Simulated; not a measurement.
**Ni_Ca (0) in a 54-atom cell of CaO (Fm-3m)**

How does the lattice of CaO (Fm-3m) respond to Ni_Ca at charge 0, and which states lie at the filling edge? The model is a cell of 54 host atoms with 1 Ca taken out and 1 Ni put in.

Method: plane-wave PAW DFT, r2SCAN; relaxation and single points of a defect supercell.

## (1) Set-up

The cell holds 54 atoms: 26 Ca, 27 O and 1 Ni. Its edges and angles: a = 10.173 Å, b = 10.173 Å, c = 10.173 Å, α = 60.0°, β = 60.0°, γ = 60.0°. It derives from CaO (space group Fm-3m). Nearest the centre at fractional (0.667, 0.667, 0.333): Ni51 at 0.00 Å, O28 at 2.40 Å, O44 at 2.40 Å, O32 at 2.40 Å, O34 at 2.40 Å, O46 at 2.40 Å, O50 at 2.40 Å, Ca21 at 3.39 Å.

Known beforehand: the electronic dielectric constant, 3.85, and the static one, 16.67, computed on the host (DFPT, PBEsol, on the r2SCAN cell), and a cell off the functional's own equilibrium shifts the ionic part.

The cell's shortest repeat is 10.2 Å.

## (2) Relaxation, r2SCAN

Each atom starts 0.05 Å or so off its site in a random direction: a symmetric start keeps its symmetry, and would miss off-centre moves and Jahn–Teller distortions. Forces are taken at one point at (¼, ¼, ¼).

Contents of q0.relax/input.yaml:

```yaml
crystal:
  lattice:
    - [0.0, 7.19307716, 7.19307716]
    - [7.19307716, 0.0, 7.19307716]
    - [7.19307716, 7.19307716, 0.0]
  atoms:
    - { symbol: Ca, position: [0.0, 0.0, 0.0] }
    - { symbol: O, position: [0.16666667, 0.16666667, 0.16666667] }
    - { symbol: Ca, position: [0.0, 0.0, 0.33333333] }
    - { symbol: O, position: [0.16666667, 0.16666667, 0.5] }
    - { symbol: Ca, position: [0.0, 0.0, 0.66666667] }
    - { symbol: O, position: [0.16666667, 0.16666667, 0.83333333] }
    - { symbol: Ca, position: [0.0, 0.33333333, 0.0] }
    - { symbol: O, position: [0.16666667, 0.5, 0.16666667] }
    - { symbol: Ca, position: [0.0, 0.33333333, 0.33333333] }
    - { symbol: O, position: [0.16666667, 0.5, 0.5] }
    - { symbol: Ca, position: [0.0, 0.33333333, 0.66666667] }
    - { symbol: O, position: [0.16666667, 0.5, 0.83333333] }
    - { symbol: Ca, position: [0.0, 0.66666667, 0.0] }
    - { symbol: O, position: [0.16666667, 0.83333333, 0.16666667] }
    - { symbol: Ca, position: [0.0, 0.66666667, 0.33333333] }
    - { symbol: O, position: [0.16666667, 0.83333333, 0.5] }
    - { symbol: Ca, position: [0.0, 0.66666667, 0.66666667] }
    - { symbol: O, position: [0.16666667, 0.83333333, 0.83333333] }
    - { symbol: Ca, position: [0.33333333, 0.0, 0.0] }
    - { symbol: O, position: [0.5, 0.16666667, 0.16666667] }
    - { symbol: Ca, position: [0.33333333, 0.0, 0.33333333] }
    - { symbol: O, position: [0.5, 0.16666667, 0.5] }
    - { symbol: Ca, position: [0.33333333, 0.0, 0.66666667] }
    - { symbol: O, position: [0.5, 0.16666667, 0.83333333] }
    - { symbol: Ca, position: [0.33333333, 0.33333333, 0.0] }
    - { symbol: O, position: [0.5, 0.5, 0.16666667] }
    - { symbol: Ca, position: [0.33333333, 0.33333333, 0.33333333] }
    - { symbol: O, position: [0.5, 0.5, 0.5] }
    - { symbol: Ca, position: [0.33333333, 0.33333333, 0.66666667] }
    - { symbol: O, position: [0.5, 0.5, 0.83333333] }
    - { symbol: Ca, position: [0.33333333, 0.66666667, 0.0] }
    - { symbol: O, position: [0.5, 0.83333333, 0.16666667] }
    - { symbol: Ca, position: [0.33333333, 0.66666667, 0.33333333] }
    - { symbol: O, position: [0.5, 0.83333333, 0.5] }
    - { symbol: Ca, position: [0.33333333, 0.66666667, 0.66666667] }
    - { symbol: O, position: [0.5, 0.83333333, 0.83333333] }
    - { symbol: Ca, position: [0.66666667, 0.0, 0.0] }
    - { symbol: O, position: [0.83333333, 0.16666667, 0.16666667] }
    - { symbol: Ca, position: [0.66666667, 0.0, 0.33333333] }
    - { symbol: O, position: [0.83333333, 0.16666667, 0.5] }
    - { symbol: Ca, position: [0.66666667, 0.0, 0.66666667] }
    - { symbol: O, position: [0.83333333, 0.16666667, 0.83333333] }
    - { symbol: Ca, position: [0.66666667, 0.33333333, 0.0] }
    - { symbol: O, position: [0.83333333, 0.5, 0.16666667] }
    - { symbol: Ca, position: [0.66666667, 0.33333333, 0.33333333] }
    - { symbol: O, position: [0.83333333, 0.5, 0.5] }
    - { symbol: Ca, position: [0.66666667, 0.33333333, 0.66666667] }
    - { symbol: O, position: [0.83333333, 0.5, 0.83333333] }
    - { symbol: Ca, position: [0.66666667, 0.66666667, 0.0] }
    - { symbol: O, position: [0.83333333, 0.83333333, 0.16666667] }
    - { symbol: Ni, position: [0.66666667, 0.66666667, 0.33333333] }
    - { symbol: O, position: [0.83333333, 0.83333333, 0.5] }
    - { symbol: Ca, position: [0.66666667, 0.66666667, 0.66666667] }
    - { symbol: O, position: [0.83333333, 0.83333333, 0.83333333] }
  host:
    repeats: [3, 3, 3]
    atoms:
      - { symbol: Ca, position: [0.0, 0.0, 0.0] }
      - { symbol: O, position: [0.5, 0.5, 0.5] }
basis:
  ecutwfc: 500
  xc_grid: 2
hamiltonian:
  xc: r2scan
  pseudopotentials: { kind: paw, paw: { folder: soft_1 } }
kpoints:
  mp_grid: { grid: [1, 1, 1], shift: [0.25, 0.25, 0.25] }
scf:
  occupations: { method: fixed }
  max_iter: 80
output:
  forces: true
  charged_corrections:
    epsilon: 3.85
    static_epsilon: 16.67
    defect_position: [0.666667, 0.666667, 0.333333]
relax:
  f_tol: 0.02
  max_steps: 80
  random_displacement: { amplitude: 0.05, seed: 5676 }
checkpoint:
  write: "../q0.relax.run"
  compress: false
  write_wavefunctions: true
  write_every: 100000
```

The run is started by

```console
> dft run input.yaml --threads 4 --pin off --max-ram 15073MiB --backend cpu --events-out ev --progress --plain --runs-dir out
```

Numbers of over 12 decimals in the logs are rounded to 6 here.

The log of the run:

```text
[... repeated set-up lines and file paths are left out, and long positions are rounded to six places ...]
Engine: dft, aarch64-unknown-linux-gnu
Pseudopotentials: kind: paw
Pseudopotential: Ca, paw, valence charge 10, recommended cutoff 500 eV (meta_gga), soft_1/Ca.paw
Pseudopotential: O, paw, valence charge 6, recommended cutoff 500 eV (meta_gga), soft_1/O.paw
Pseudopotential: Ni, paw, valence charge 18, recommended cutoff 500 eV (meta_gga), soft_1/Ni.paw
Functional definition: r2SCAN
  parameter k0 = 0.174
  parameter k1 = 0.065
  parameter a1 = 4.9479
  exchange = r2scan_x(k0 = k0, k1 = k1, a1 = a1)
  correlation = r2scan_c
Crystal: 54 atoms, lattice volume = 744.345 Å³
Basis set: ecut = 500 eV, 18883 PW (Γ), exchange–correlation on 150×150×150 points (8 copies of the dense FFT grid, shifted against one another)
Bands: 274, of which v1, the nominal top of the filled ones, is band 220 counted from 1 (219 counted from 0)
Symmetry: 1 space group operations
k-points: 1
Non-local potential: Ca, projectors of the file, l = 0: 3, l = 1: 2, l = 2: 2
Non-local potential: O, projectors of the file, l = 0: 2, l = 1: 2, l = 2: 1
Non-local potential: Ni, projectors of the file, l = 0: 3, l = 1: 2, l = 2: 3, l = 3: 1
PAW form: soft (Blöchl's): semilocal exchange-correlation on the pseudo side does not see the compensation charge
PAW frozen core: Ca, regenerated for the run's functional (the file was generated under x = pbe(κ = 0.804, μ = 0.219515), c = pbe(β = 0.066725))
PAW frozen core: O, regenerated for the run's functional (the file was generated under x = pbe(κ = 0.804, μ = 0.219515), c = pbe(β = 0.066725))
PAW frozen core: Ni, regenerated for the run's functional (the file was generated under x = pbe(κ = 0.804, μ = 0.219515), c = pbe(β = 0.066725))
PAW one-centre angular grid: Ca, 302 points (default); XC on 160 Gauss nodes
PAW one-centre angular grid: O, 302 points (default); XC on 160 Gauss nodes
PAW one-centre angular grid: Ni, 590 points (default); XC on 160 Gauss nodes
Initial density: superposition of atomic densities (chi_scale 0.1, normalization cell, long waves kept (reshape's long-wave potential 0.17 eV rms))
Initial wavefunctions: pseudopotential atomic-orbital guess
Functional: x = r2scan, c = r2scan; τ floored in thin density (d = 2e-4 eV/Å³)
SCF iter   1: F=—  HF=-68662.900699 eV  |F-HF|=—  |Δ(HF+E_count)|=         —  Δρ=1.01e-1  dr2=6.54e1  dr2_τ=1.39e0  ethr=3.10e-3  ⟨swp⟩=7.0  Hψ=852  notcnv=0  defer=50
preconditioner: auto → Resta (q_TF=auto, 2.499 Å⁻¹)  ε∞=3.2  [insulator: Δε(μ)=0.029 eV  Ē_g=17.713 eV  n_scr=180 (ndim 8)  ℏωp=26.5 eV  f_vac=0.000  ε∞_Penn≈3.2]
SCF iter   2: F=—  HF=-68662.466073 eV  |F-HF|=—  |Δ(HF+E_count)|=   4.35e-1  Δρ=1.97e-1  dr2=3.12e2  dr2_τ=3.13e0  ethr=3.10e-3  ⟨swp⟩=5.0  Hψ=554  notcnv=0  defer=53  recentre
SCF iter   3: F=—  HF=-68660.887328 eV  |F-HF|=—  |Δ(HF+E_count)|=    1.58e0  Δρ=9.96e-2  dr2=5.59e1  dr2_τ=8.18e-1  ethr=3.10e-3  ⟨swp⟩=5.0  Hψ=709  notcnv=0  defer=49
SCF iter   4: F=—  HF=-68656.670973 eV  |F-HF|=—  |Δ(HF+E_count)|=    4.22e0  Δρ=5.21e-2  dr2=1.80e1  dr2_τ=7.05e-1  ethr=3.10e-3  ⟨swp⟩=3.0  Hψ=523  notcnv=0  defer=50
SCF iter   5: F=—  HF=-68656.178593 eV  |F-HF|=—  |Δ(HF+E_count)|=   4.92e-1  Δρ=3.29e-2  dr2=5.72e0  dr2_τ=3.13e-1  ethr=3.10e-3  ⟨swp⟩=2.0  Hψ=306  notcnv=0  defer=49
SCF iter   6: F=—  HF=-68656.581085 eV  |F-HF|=—  |Δ(HF+E_count)|=   4.02e-1  Δρ=3.29e-2  dr2=2.55e0  dr2_τ=1.53e-1  ethr=1.30e-3  ⟨swp⟩=2.0  Hψ=522  notcnv=0  defer=50
SCF iter   7: F=—  HF=-68656.372876 eV  |F-HF|=—  |Δ(HF+E_count)|=   2.08e-1  Δρ=2.46e-2  dr2=1.37e0  dr2_τ=8.32e-2  ethr=5.79e-4  ⟨swp⟩=2.0  Hψ=300  notcnv=0  defer=52
SCF iter   8: F=—  HF=-68656.711854 eV  |F-HF|=—  |Δ(HF+E_count)|=   3.39e-1  Δρ=3.15e-2  dr2=2.01e0  dr2_τ=1.03e-1  ethr=3.10e-4  ⟨swp⟩=2.0  Hψ=450  notcnv=0  defer=52
SCF iter   9: F=—  HF=-68656.624116 eV  |F-HF|=—  |Δ(HF+E_count)|=   8.77e-2  Δρ=2.85e-2  dr2=1.57e0  dr2_τ=6.18e-2  ethr=3.10e-4  ⟨swp⟩=2.0  Hψ=295  notcnv=0  defer=50
SCF iter  10: F=—  HF=-68656.508881 eV  |F-HF|=—  |Δ(HF+E_count)|=   1.15e-1  Δρ=2.45e-2  dr2=1.11e0  dr2_τ=4.13e-2  ethr=3.10e-4  ⟨swp⟩=2.0  Hψ=449  notcnv=0  defer=51
[...]
SCF iter  74: F=—  HF=-68656.409299 eV  |F-HF|=—  |Δ(HF+E_count)|=   1.13e-3  Δρ=2.14e-2  dr2=8.58e-1  dr2_τ=2.76e-2  ethr=5.12e-6  ⟨swp⟩=1.0  Hψ=228  notcnv=0  defer=46
SCF iter  75: F=—  HF=-68656.403511 eV  |F-HF|=—  |Δ(HF+E_count)|=   5.79e-3  Δρ=1.99e-2  dr2=7.36e-1  dr2_τ=2.38e-2  ethr=5.12e-6  ⟨swp⟩=1.0  Hψ=228  notcnv=0  defer=46
SCF iter  76: F=—  HF=-68656.400218 eV  |F-HF|=—  |Δ(HF+E_count)|=   3.29e-3  Δρ=1.37e-2  dr2=3.48e-1  dr2_τ=1.13e-2  ethr=5.12e-6  ⟨swp⟩=1.0  Hψ=228  notcnv=0  defer=46
SCF iter  77: F=—  HF=-68656.401425 eV  |F-HF|=—  |Δ(HF+E_count)|=   1.21e-3  Δρ=1.83e-2  dr2=6.22e-1  dr2_τ=2.02e-2  ethr=5.12e-6  ⟨swp⟩=2.0  Hψ=229  notcnv=0  defer=46
SCF iter  78: F=—  HF=-68656.411436 eV  |F-HF|=—  |Δ(HF+E_count)|=   1.00e-2  Δρ=2.24e-2  dr2=9.27e-1  dr2_τ=3.01e-2  ethr=5.12e-6  ⟨swp⟩=1.0  Hψ=727  notcnv=0
SCF iter  79: F=—  HF=-68656.405009 eV  |F-HF|=—  |Δ(HF+E_count)|=   6.43e-3  Δρ=2.11e-2  dr2=8.21e-1  dr2_τ=2.53e-2  ethr=5.12e-6  ⟨swp⟩=1.0  Hψ=507  notcnv=0
SCF iter  80: F=—  HF=-68656.401064 eV  |F-HF|=—  |Δ(HF+E_count)|=   3.94e-3  Δρ=1.06e-2  dr2=2.10e-1  dr2_τ=7.37e-3  ethr=5.12e-6  ⟨swp⟩=1.0  Hψ=507  notcnv=0
Error: did not converge after 80 iterations: dr2 = 2.10e-1 (threshold 1.00e-5), under the density mixer `msr1`, which `scf.mixing.algorithm: auto` chose by the deck's other keys (type `scf.mixing.algorithm: msr1` to keep it); [...]
```

Wall time 95 s (4 threads of Arm Neoverse V1, shared host); peak memory 1.7 GiB.

In the SCF lines HF is the Harris–Foulkes energy and dr2 the Hartree energy of the density residual, in eV; the loop may stop once dr2 is under the threshold and the program's other checks hold. Hψ counts applications of the Hamiltonian.

Residual by cycle:

cycle, log10 residual and a bar from the least value:
```
        1        1.8 ##############################
        8        0.3 #################
       15        0.0 ##############
       23       -0.1 ##############
       30       -0.3 ###########
       37       -1.6 
       44       -0.2 #############
       51        0.0 ##############
       58       -0.4 ###########
       66       -0.1 #############
       73       -0.1 ##############
       80       -0.7 ########
```

No converged result was reached; the numbers in the log don't describe the system.

After 80 cycles the residual stands at 0.21, against 0.72 at cycle 41 and a least value of 0.023. The cap of 80 cycles in the input ended the loop.

The program's message: “Error: did not converge after 80 iterations: dr2 = 2.10e-1 (threshold 1.00e-5), under the density mixer `msr1`, which `scf.mixing.algorithm: auto` chose by the deck's other keys (type `scf.mixing.algo …”

(Part 1 of 3 ends here.)

[Logs are printed without paths, hosts, clocks, repeated set-up lines and the standing remarks that a program may print on its own settings, such as how far it seeks lower states.]

[Hosts, paths, dates, database ids (printed as entryN), source tags and the programs' standing remarks are cut or masked in the printed files.]

[A defect's name tells the site on which it was built; relaxed atoms can leave that site.]

[For some hosts the program warned that the k-mesh of the response run may be too coarse for force constants and the static dielectric constant; such warnings are not shown here.]
